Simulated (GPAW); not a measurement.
# Energy-loss spectra of ZrC at finite momentum

What would EELS show for ZrC at finite q? The cell comes from an older database entry, whose edges can differ from later determinations, mostly by under a per cent.

Main program and level: GPAW 26.7.0; DFT, PBE, plane-wave PAW (GPAW data sets), scalar-relativistic, RPA, finite momentum transfer.

The database entry behind the starting cell differs from later determinations by our own check (an axis about 0.7 % long against later determinations), so it need not match the best structure at ambient conditions.

### 1. The starting structure

Symmetry: Fm-3m, No. 225, cubic system. The conventional cell has a = 4.730 Å, b = 4.730 Å, c = 4.730 Å, α = 90.00°, β = 90.00°, γ = 90.00°. Zr has 6 C at 2.37 Å nearest. C has 6 Zr at 2.37 Å nearest. Farther neighbours are not listed.

Structure file:

```cif
data_structure
_symmetry_space_group_name_H-M 'Fm-3m'
_symmetry_Int_Tables_number 225
_cell_length_a 4.7300
_cell_length_b 4.7300
_cell_length_c 4.7300
_cell_angle_alpha 90.000
_cell_angle_beta 90.000
_cell_angle_gamma 90.000
_cell_volume 105.82
loop_
_atom_site_label
_atom_site_type_symbol
_atom_site_symmetry_multiplicity
_atom_site_Wyckoff_symbol
_atom_site_fract_x
_atom_site_fract_y
_atom_site_fract_z
_atom_site_occupancy
Zr1 Zr 4 b 0.50000 0.00000 0.00000 1
C1 C 4 a 0.00000 0.00000 0.00000 1
```

### 2. Ground state

The self-consistent density comes first; it also tells whether there is a gap, which decides the occupations and the need for a Drude term.

This step: DFT, PBE, plane-wave PAW (GPAW data sets), scalar-relativistic, ground state (GPAW 26.7.0).

Contents of gs.py:

```python
from ase import Atoms
from ase.dft.bandgap import bandgap
from gpaw import GPAW, PW, FermiDirac

atoms = Atoms(['Zr', 'C'],
              cell=[[0.000000000000, 2.365000000000, 2.365000000000],
                    [2.365000000000, 0.000000000000, 2.365000000000],
                    [2.365000000000, 2.365000000000, 0.000000000000]],
              scaled_positions=[[0.500000000000, 0.500000000000, 0.500000000000],
                                [0.000000000000, 0.000000000000, 0.000000000000]],
              pbc=[True, True, True])
atoms.calc = GPAW(mode=PW(500), xc='PBE', kpts={'size': (8, 8, 8), 'gamma': True},
                  occupations=FermiDirac(0.05), maxiter=150, txt='gs.txt')
print('energy (eV)', atoms.get_potential_energy())
print('Fermi level (eV)', atoms.calc.get_fermi_level())
print('valence electrons', atoms.calc.get_number_of_electrons())
print('gap (eV)', bandgap(atoms.calc, output=None)[0])
print('direct gap (eV)', bandgap(atoms.calc, direct=True, output=None)[0])
atoms.calc.write('gs.gpw')
```

Started as:

```
> OMP_NUM_THREADS=1 python gs.py
```

Numbers of over 12 decimals in the logs are rounded to 6 here.

The log of the run:

```text
__  _  _
 | _ |_)|_||  |
 |__||  | ||/\| - 26.7.0

Versions:
  Python: 3.12.14
  ASE:    3.29.0
  Numpy:  2.5.5
  Scipy:  1.18.1
  Libxc:  7.0.0

Input parameters:
  mode=PW(ecut=500.0),
  kpts=MonkhorstPack(size=(8, 8, 8), gamma=True),
  maxiter=150,
  occupations=Occupations(name='fermi-dirac', width=0.05, fixmagmom=False),
  xc=XC(name='PBE')

Diagonalizing LCAO Hamiltonian
Converting LCAO to pw mode

[...]
| band index |      eig [eV] | occ [0-2] |
|          0 |       -37.949 |     2.000 |
|          1 |       -15.682 |     2.000 |
|          2 |       -15.682 |     2.000 |
[...]
|         12 |        12.990 |     0.000 |
|         13 |        17.311 |     0.000 |

No gap
No difference between direct/indirect transitions

--- standard output ---
energy (eV) -18.364183
Fermi level (eV) 10.187020
valence electrons 16.0
gap (eV) 0.0
direct gap (eV) 0.0
[key lines of the parts left out:]
Converged in 9 steps
Free energy:     -18.365631
dipole moment: (-9.410066, -9.410066, -9.410066)  # |e|*Ang
```

The job ended after 6.6 s (1 thread of Arm Neoverse V2, shared host; peak memory 0.13 GiB).

Numbers from this step:

```
energy       : -18.36 eV
Fermi energy : 10.19 eV
electrons    : 16
```

There are states at the Fermi level within the smearing, so the occupations stay smeared.

### 3. Bands for the response

At the fixed density, many empty bands are solved on the mesh of the response, since the spectrum sums over them.

This step: DFT, PBE, plane-wave PAW (GPAW data sets), scalar-relativistic, bands at fixed density (GPAW 26.7.0).

Contents of nscf.py:

```python
from ase.dft.bandgap import bandgap
from gpaw import GPAW, FermiDirac

calc = GPAW('gs.gpw').fixed_density(kpts={'size': (16, 16, 16), 'gamma': True}, nbands=36, convergence={'bands': 30},
                                    occupations=FermiDirac(0.05), txt='nscf.txt')
print('gap (eV)', bandgap(calc, output=None)[0])
print('direct gap (eV)', bandgap(calc, direct=True, output=None)[0])
print('top band over the Fermi level (eV)', min(calc.get_eigenvalues(kpt=k)[29] for k in range(len(calc.get_ibz_k_points()))) - calc.get_fermi_level())
calc.write('full.gpw', mode='all')
```

Started as:

```
> OMP_NUM_THREADS=1 python nscf.py
```

The log of the run:

```text
Diagonalizing LCAO Hamiltonian
Converting LCAO to pw mode
convergence criteria:
- Maximum integral of absolute [eigenst]ate change: 4e-08 eV^2 / valence electron
maximum number of iterations: 150

SCF iterations
|iter     |      energy | eigst |  dens |
|iter:   1||             | +3.24 |       |
|iter:   2||             | +1.43 |       |
|iter:   3||             | -0.08 |       |
[...]
|iter:   7||             | -5.81 |       |
|iter:   8||             | -6.91 |       |
|iter:   9||             | -7.56c|       |
SCF steps: 9
  __  _  _
 | _ |_)|_||  |
 |__||  | ||/\| - 26.7.0

Versions:
  Python: 3.12.14
  ASE:    3.29.0
  Numpy:  2.5.5
  Scipy:  1.18.1
  Libxc:  7.0.0

Input parameters:
  mode=PW(ecut=500.0),
  convergence={'bands': 30},
  gpts=array([18, 18, 18]),
  kpts=MonkhorstPack(size=(16, 16, 16), gamma=True),
  maxiter=150,
  nbands=36,
  occupations=Occupations(name='fermi-dirac', width=0.05, fixmagmom=False),
  parallel={},
  xc=XC(name='PBE')

--- standard output ---
gap (eV) 0.0
direct gap (eV) 0.0
top band over the Fermi level (eV) 33.628606
```

Wall time 61 s (1 thread); peak memory 0.21 GiB.

### 4. Loss at finite momentum

At finite momentum transfer the loss function −Im 1/ε shows plasmons and single-particle transitions.

This step: DFT, PBE, plane-wave PAW (GPAW data sets), scalar-relativistic, RPA, finite momentum transfer (GPAW 26.7.0).

Contents of eels.py:

```python
import numpy as np
from gpaw.response.df import DielectricFunction

df = DielectricFunction('full.gpw', frequencies={'type': 'nonlinear', 'domega0': 0.03, 'omega2': 8},
                        ecut=50,
                        eta=0.15,
                        nbands=30,
                        txt='df.txt')
for i, q_c in enumerate([[0.0625000000, 0.0000000000, 0.0000000000], [0.1250000000, 0.0000000000, 0.0000000000], [0.1875000000, 0.0000000000, 0.0000000000], [0.2500000000, 0.0000000000, 0.0000000000], [0.3750000000, 0.0000000000, 0.0000000000], [0.4375000000, 0.0000000000, 0.0000000000]]):
    df.get_eels_spectrum(xc='RPA', q_c=np.array(q_c), filename=f'eels_{i}.csv')
```

Started as:

```
> OMP_NUM_THREADS=1 python eels.py
```

The log of the run:

```text
Using integrator: PointIntegrator
NonLinearFrequencyDescriptor(from 0.000 to 89.005 eV, 530 points)
Nonperiodic BCs:  [False False False]
Using integrator: PointIntegrator
NonLinearFrequencyDescriptor(from 0.000 to 89.005 eV, 530 points)
Nonperiodic BCs:  [False False False]
Using integrator: PointIntegrator

Calculating chi0 body with:
    Ground state adapter containing:
    Number of spins: 1
    Number of kpoints: 4096
    Number of irreducible kpoints: 145
    Number of completely occupied states: 5
    Number of partially occupied states: 9

    Linear response parametrization:
    q_c: [0.0625, 0.0, 0.0]
    Number of frequency points: 530
    Planewave cutoff: 50.0
    Number of bands: 30
    Number of planewaves: 15
    Broadening (eta): 0.15

Integrating chi0 body.

Symmetries of q_c:
    Direct symmetries (Uq -> q): 6
    Indirect symmetries (TUq -> q): 0
In total 6 allowed symmetries.

816 groups of equivalent kpoints. 80.078125% reduction.

Integral kind: spectral function
```

Elapsed: 2.4 min, on 1 thread; peak memory 0.23 GiB.

This step gave:

* centre of weight of the strongest loss peak in the window: 21.02 eV

The loss function −Im 1/ε(q,E) has structure finer than the step of the table below, so its rows give means over 1 eV, whole bins alone (the curve runs from 0 to 33.4 eV). Peaks (eV: height): q = 0.14 Å⁻¹ 20.1: 2.54, 23.3: 2.03; q = 0.29 Å⁻¹ 19.9: 2.32, 23.3: 1.93; q = 0.43 Å⁻¹ 20.1: 2.00, 23.4: 1.77; q = 0.58 Å⁻¹ 13.1: 0.755, 19.8: 1.65, 23.4: 1.59; q = 0.86 Å⁻¹ 12.9: 0.788, 19.8: 1.31, 24.0: 1.45.

The momentum lies along (-0.58, 0.58, 0.58); shown as far as the bands summed reach, 33 eV; sum at mesh points, not converged in k. Table of loss function −Im 1/ε(q,E) by energy loss; means over each step:

| energy loss (eV) | q = 0.14 Å⁻¹ | q = 0.29 Å⁻¹ | q = 0.43 Å⁻¹ | q = 0.58 Å⁻¹ | q = 0.86 Å⁻¹ | q = 1.01 Å⁻¹ |
| --- | --- | --- | --- | --- | --- | --- |
| 1 | 0.0286 | 0.0197 | 0.0109 | 0.00415 | 0.00169 | 0.00149 |
| 2 | 0.0566 | 0.0469 | 0.0340 | 0.0246 | 0.00878 | 0.00622 |
| 3 | 0.0772 | 0.0729 | 0.0667 | 0.0551 | 0.0342 | 0.0309 |
| 4 | 0.0853 | 0.0844 | 0.0816 | 0.0783 | 0.0639 | 0.0543 |
| 5 | 0.102 | 0.0933 | 0.0899 | 0.0925 | 0.0969 | 0.0945 |
| 6 | 0.111 | 0.115 | 0.111 | 0.105 | 0.118 | 0.129 |
| 7 | 0.134 | 0.135 | 0.134 | 0.127 | 0.131 | 0.153 |
| 8 | 0.144 | 0.150 | 0.162 | 0.172 | 0.153 | 0.150 |
| 9 | 0.185 | 0.186 | 0.184 | 0.184 | 0.176 | 0.157 |
| 10 | 0.162 | 0.160 | 0.159 | 0.160 | 0.166 | 0.171 |
| 11 | 0.183 | 0.178 | 0.179 | 0.178 | 0.209 | 0.239 |
| 12 | 0.331 | 0.337 | 0.355 | 0.386 | 0.394 | 0.367 |
| 13 | 0.530 | 0.562 | 0.632 | 0.700 | 0.740 | 0.673 |
| 14 | 0.670 | 0.708 | 0.709 | 0.669 | 0.604 | 0.596 |
| 15 | 0.791 | 0.699 | 0.582 | 0.503 | 0.399 | 0.363 |
| 16 | 0.582 | 0.584 | 0.565 | 0.532 | 0.443 | 0.394 |
| 17 | 0.694 | 0.733 | 0.764 | 0.758 | 0.637 | 0.568 |
| 18 | 0.901 | 0.950 | 0.958 | 0.941 | 0.853 | 0.797 |
| 19 | 1.43 | 1.35 | 1.29 | 1.21 | 0.968 | 0.885 |
| 20 | 2.33 | 2.17 | 1.87 | 1.55 | 1.19 | 1.02 |
| 21 | 1.85 | 1.73 | 1.59 | 1.44 | 0.969 | 0.813 |
| 22 | 1.47 | 1.42 | 1.38 | 1.32 | 1.09 | 0.840 |
| 23 | 1.69 | 1.66 | 1.57 | 1.48 | 1.26 | 1.10 |
| 24 | 1.26 | 1.40 | 1.43 | 1.42 | 1.35 | 1.24 |
| 25 | 0.524 | 0.615 | 0.712 | 0.805 | 0.876 | 0.854 |
| 26 | 0.428 | 0.468 | 0.508 | 0.562 | 0.673 | 0.715 |
| 27 | 0.433 | 0.456 | 0.481 | 0.511 | 0.572 | 0.613 |
| 28 | 0.463 | 0.469 | 0.467 | 0.469 | 0.524 | 0.579 |
| 29 | 0.459 | 0.460 | 0.475 | 0.500 | 0.579 | 0.641 |
| 30 | 0.500 | 0.505 | 0.524 | 0.552 | 0.601 | 0.610 |
| 31 | 0.523 | 0.524 | 0.542 | 0.561 | 0.611 | 0.653 |
| 32 | 0.442 | 0.440 | 0.450 | 0.470 | 0.567 | 0.600 |

### 5. Results

| Property | Result |
| --- | --- |
| centre of weight of the strongest loss peak in the window (loss at finite momentum, q = 0.14 per Å) | 21.0 eV |

**Reading.** At q = 0.14 Å⁻¹ the loss function has distinct maxima near 14.9 eV, 20.1 eV, 23.3 eV and 30.8 eV. Heights and fine structure depend on the k-mesh and the broadening typed. The window ends at 33 eV, and stronger loss can lie above it. 

[Machine, clock and banner lines and Python warnings are left out of the logs.]

[Logs are printed without paths, hosts, clocks, repeated set-up lines and the standing remarks that a program may print on its own settings, such as how far it seeks lower states.]

[Hosts, paths, dates, database ids (printed as entryN), source tags and the programs' standing remarks are cut or masked in the printed files.]
